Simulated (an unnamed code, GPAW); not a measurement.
# Accuracy in the optics of SnSeS (model structure), part 2 of 2

Settings are changed, step by step, from a base run on SnSeS (model structure). The cell was made here by substitution or stacking, whether or not such a phase is known. The cell is first relaxed with the unnamed code.

GPAW 26.7.0; DFT, RPBE, plane-wave PAW (GPAW data sets), scalar-relativistic, RPA, optical limit.

So far. Step 3 (Ground state): There is a gap, 1.14 eV on this mesh (points off the mesh can give less), so no carriers' term is needed. Step 7 (Scissors of 1.5 eV): The static polarisability goes from 3.72 to 2.78 Å.

## (8) One more variant

In this try the input is made faulty on purpose, to show what that does.

Contents of df.py:

```python
from gpaw.response.df import DielectricFunction

df = DielectricFunction('full.gpw', frequencies={'type': 'nonlinear', 'domega0': 0.03, 'omega2': 8},
                        ecut=80,
                        eta=2.0,
                        nbands=52,
                        truncation='2D',
                        txt='df.txt')
for direction in ['x']:
    df.get_polarizability(xc='RPA', direction=direction, filename=f'df_{direction}.csv')
```

On the command line:

```bash
> OMP_NUM_THREADS=1 python df.py
```

Numbers of over 12 decimals in the logs are rounded to 6 here.

Log:

```text
Using integrator: PointIntegrator
NonLinearFrequencyDescriptor(from 0.000 to 41.402 eV, 440 points)
Nonperiodic BCs:  [False False  True]
Using integrator: PointIntegrator
NonLinearFrequencyDescriptor(from 0.000 to 41.402 eV, 440 points)
Nonperiodic BCs:  [False False  True]

Calculating chi0 body with:
    Ground state adapter containing:
    Number of spins: 1
    Number of kpoints: 576
    Number of irreducible kpoints: 61
    Number of completely occupied states: 13
    Number of partially occupied states: 13

    Linear response parametrization:
    q_c: [0.0, 0.0, 0.0]
    Number of frequency points: 440
    Planewave cutoff: 80.0
    Number of bands: 52
    Number of planewaves: 381
    Broadening (eta): 2.0

Integrating chi0 body.

Symmetries of q_c:
    Direct symmetries (Uq -> q): 6
    Indirect symmetries (TUq -> q): 6
In total 12 allowed symmetries.

61 groups of equivalent kpoints. 89.409722% reduction.

Integral kind: spectral function

Calculating chi0 optical extensions with:
    Ground state adapter containing:
    Number of spins: 1
    Number of kpoints: 576
    Number of irreducible kpoints: 61
    Number of completely occupied states: 13
    Number of partially occupied states: 13

    Linear response parametrization:
    Number of frequency points: 440
    Planewave cutoff: 80.0
    Number of bands: 52
    Number of planewaves: 381
    Broadening (eta): 2.0
Integrating chi0 head and wings.

Symmetries of q_c:
    Direct symmetries (Uq -> q): 6
    Indirect symmetries (TUq -> q): 6
In total 12 allowed symmetries.

61 groups of equivalent kpoints. 89.409722% reduction.

Integral kind: spectral function wings
```

The run finished. A setting was moved off its sound value on purpose, so it serves as a test and not as the result.

The fault put into the input: a broadening of electronvolts.

The cure is to go back to the base run's input.

The static polarisability goes from 3.72 to 2.96 Å. The lines are 2 eV wide here and 0.05 eV there, which moves peaks by itself.

The absorbance of the free sheet has structure finer than the step of the table below, so its rows give means over 0.5 eV, whole bins alone (the curve runs from 0 to 18.2 eV). Peaks (eV: height): sound run 3.59: 15.1, 3.98: 13.2, 4.84: 20.7, 5.17: 15.2, 5.77: 12.9, 6.66: 19.9, 8.70: 9.97; this run 6.39: 8.37.

The runs together. The absorbance of the free sheet by photon energy; means over each step:

```
photon energy (eV)  sound run (%)  this run (%)
               0.5        0.00576        0.0923
               1.0         0.0343         0.356
               1.5          0.614         0.815
               2.0           1.80          1.48
               2.5           2.97          2.36
               3.0           3.60          3.42
               3.5           11.2          4.57
               4.0           10.9          5.70
               4.5           12.7          6.70
               5.0           15.5          7.47
               5.5           11.4          8.00
               6.0           12.0          8.29
               6.5           15.1          8.35
               7.0           11.1          8.21
               7.5           6.36          7.92
               8.0           4.37          7.59
               8.5           7.00          7.27
               9.0           9.00          6.97
               9.5           6.76          6.66
              10.0           5.96          6.33
              10.5           4.62          5.99
              11.0           4.55          5.67
              11.5           4.50          5.37
              12.0           4.23          5.10
              12.5           3.99          4.84
              13.0           3.46          4.61
              13.5           3.24          4.40
              14.0           3.54          4.21
              14.5           3.46          4.03
              15.0           3.31          3.86
              15.5           3.17          3.69
              16.0           2.63          3.52
              16.5           2.22          3.36
              17.0           1.93          3.23
              17.5           1.94          3.13
```

## (9) Broadening, 0.02 eV

The broadening is typed; it stands in for lifetimes and for the finite mesh, and it sets peak heights.

Edit df.py of step 8 so:

```diff
@@ -4,3 +4,3 @@
                         ecut=80,
-                        eta=2.0,
+                        eta=0.02,
                         nbands=52,
```

On the command line:

```bash
> OMP_NUM_THREADS=1 python df.py
```

Log:

```text
Using integrator: PointIntegrator
NonLinearFrequencyDescriptor(from 0.000 to 41.402 eV, 440 points)
Nonperiodic BCs:  [False False  True]
Using integrator: PointIntegrator
NonLinearFrequencyDescriptor(from 0.000 to 41.402 eV, 440 points)
Nonperiodic BCs:  [False False  True]

Calculating chi0 body with:
    Ground state adapter containing:
    Number of spins: 1
    Number of kpoints: 576
    Number of irreducible kpoints: 61
    Number of completely occupied states: 13
    Number of partially occupied states: 13

    Linear response parametrization:
    q_c: [0.0, 0.0, 0.0]
[...]
Calculating chi0 optical extensions with:
    Ground state adapter containing:
    Number of spins: 1
    Number of kpoints: 576
    Number of irreducible kpoints: 61
    Number of completely occupied states: 13
    Number of partially occupied states: 13

    Linear response parametrization:
    Number of frequency points: 440
    Planewave cutoff: 80.0
    Number of bands: 52
    Number of planewaves: 381
    Broadening (eta): 0.02
Integrating chi0 head and wings.

Symmetries of q_c:
    Direct symmetries (Uq -> q): 6
    Indirect symmetries (TUq -> q): 6
In total 12 allowed symmetries.

61 groups of equivalent kpoints. 89.409722% reduction.

Integral kind: spectral function wings
```

Numbers from this step:

- static polarisability along x: 3.718 Å

The absorbance of the free sheet has structure finer than the step of the table below, so its rows give means over 0.5 eV, whole bins alone (the curve runs from 0 to 18.2 eV). Peaks (eV: height): base run 3.59: 15.1, 3.98: 13.2, 4.84: 20.7, 5.17: 15.2, 5.77: 12.9, 6.66: 19.9, 8.70: 9.97; broadening, 0.02 eV 3.59: 16.9, 3.98: 15.9, 4.33: 14.6, 4.84: 24.8, 5.17: 16.8, 5.82: 14.0, 6.66: 23.4.

The runs together. The absorbance of the free sheet by photon energy; means over each step:

```csv
photon energy (eV),base run (%),"broadening, 0.02 eV (%)"
0.5,0.00576,0.00231
1.0,0.0343,0.0138
1.5,0.614,0.588
2.0,1.80,1.83
2.5,2.97,3.02
3.0,3.60,3.22
3.5,11.2,11.8
4.0,10.9,10.6
4.5,12.7,12.7
5.0,15.5,15.9
5.5,11.4,11.2
6.0,12.0,12.1
6.5,15.1,15.4
7.0,11.1,10.9
7.5,6.36,6.16
8.0,4.37,4.11
8.5,7.00,7.01
9.0,9.00,9.11
9.5,6.76,6.67
10.0,5.96,5.98
10.5,4.62,4.54
11.0,4.55,4.52
11.5,4.50,4.48
12.0,4.23,4.20
12.5,3.99,3.98
13.0,3.46,3.43
13.5,3.24,3.19
14.0,3.54,3.54
14.5,3.46,3.44
15.0,3.31,3.30
15.5,3.17,3.18
16.0,2.63,2.61
16.5,2.22,2.18
17.0,1.93,1.89
17.5,1.94,1.90
```

The static polarisability stays at 3.72 Å.

## (10) Fewer bands

How many empty bands does the window need?

Edit df.py of step 9 so:

```diff
@@ -4,4 +4,4 @@
                         ecut=80,
-                        eta=0.02,
-                        nbands=52,
+                        eta=0.05,
+                        nbands=26,
                         truncation='2D',
```

On the command line:

```bash
> OMP_NUM_THREADS=1 python df.py
```

Log:

```text
Using integrator: PointIntegrator
NonLinearFrequencyDescriptor(from 0.000 to 32.540 eV, 405 points)
Nonperiodic BCs:  [False False  True]
Using integrator: PointIntegrator
NonLinearFrequencyDescriptor(from 0.000 to 32.540 eV, 405 points)
Nonperiodic BCs:  [False False  True]

Calculating chi0 body with:
    Ground state adapter containing:
    Number of spins: 1
    Number of kpoints: 576
    Number of irreducible kpoints: 61
    Number of completely occupied states: 13
    Number of partially occupied states: 13

    Linear response parametrization:
    q_c: [0.0, 0.0, 0.0]
[...]
Calculating chi0 optical extensions with:
    Ground state adapter containing:
    Number of spins: 1
    Number of kpoints: 576
    Number of irreducible kpoints: 61
    Number of completely occupied states: 13
    Number of partially occupied states: 13

    Linear response parametrization:
    Number of frequency points: 405
    Planewave cutoff: 80.0
    Number of bands: 26
    Number of planewaves: 381
    Broadening (eta): 0.05
Integrating chi0 head and wings.

Symmetries of q_c:
    Direct symmetries (Uq -> q): 6
    Indirect symmetries (TUq -> q): 6
In total 12 allowed symmetries.

61 groups of equivalent kpoints. 89.409722% reduction.

Integral kind: spectral function wings
```

Numbers from this step:

| Quantity | Value |
| --- | --- |
| static polarisability along x | 3.677 Å |

The runs together. Table of absorbance of the free sheet by photon energy; read off at these points:

```
photon energy (eV)  base run (%)  fewer bands (%)
              0.00             0                0
              0.50       0.00510          0.00506
              1.00        0.0295           0.0292
              1.50         0.546            0.541
              2.00          1.67             1.66
              2.50          2.71             2.68
              3.00          4.33             4.29
              3.50          12.1             11.8
              3.59          15.0             14.8
              4.00          12.5             12.5
              4.50          11.0             10.9
              4.84          20.7             20.6
              5.00          12.8             12.7
              5.17          15.1             14.9
              5.50          10.8                -
              6.00          11.2                -
              6.50          14.2                -
              6.66          19.8                -
              7.00          9.44                -
              7.50          5.76                -
              8.00          4.10                -
              8.50          6.75                -
              9.00          9.54                -
              9.50          6.66                -
             10.00          5.84                -
             10.50          4.91                -
             11.00          4.98                -
             11.50          4.48                -
             12.00          4.31                -
             12.50          4.23                -
             13.00          3.29                -
             13.50          3.19                -
             14.00          3.42                -
             14.50          3.47                -
             15.00          3.28                -
             15.50          3.23                -
             16.00          2.62                -
             16.50          2.28                -
             17.00          1.96                -
             17.50          1.92                -
             18.00          2.07                -
```

The static polarisability goes from 3.72 to 3.68 Å.

## (11) Runs side by side

Missteps, static runs and runs along another axis are left out of this table.

The runs compared:

| no. | run | static polarisability along x (Å) |
| --- | --- | --- |
| 1 | dielectric function, RPA | 3.717 |
| 2 | scissors of 1.5 eV | 2.782 |
| 3 | broadening, 0.02 eV | 3.718 |
| 4 | fewer bands | 3.677 |

## (12) Outcome

```json
{
 "static polarisability along x": "3.72 Å"
}
```

The static polarisability, missteps apart, moves most in “scissors of 1.5 eV” (-25 %) and “fewer bands” (-1 %). It changes by under 1 % in “broadening, 0.02 eV”. On the mesh the gap is 1.05 eV and the least direct gap 1.41 eV, so on this mesh the band edges lie at different points. Across the runs of step 11 the static polarisability along x runs from 2.78 Å (scissors of 1.5 eV) to 3.72 Å (broadening, 0.02 eV). Excitons and phonon-assisted transitions are missing; RPBE gaps are as a rule too small, which pulls the onset down and the polarisability up. Spin-orbit coupling is left out although heavy atoms are present. The curves end at 18 eV, about where the summed bands run out. GPAW gives the polarisability directly, with the Coulomb interaction cut off across the sheet. In the base run the sum runs over mesh points 0.08 Å⁻¹ apart with no interpolation, so peaks are partly noise of the mesh and static values carry its error.

[Machine, clock and banner lines and Python warnings are left out of the logs.]

[Logs are printed without paths, hosts, clocks, repeated set-up lines and the standing remarks that a program may print on its own settings, such as how far it seeks lower states.]

[Hosts, paths, dates, database ids (printed as entryN), source tags and the programs' standing remarks are cut or masked in the printed files.]
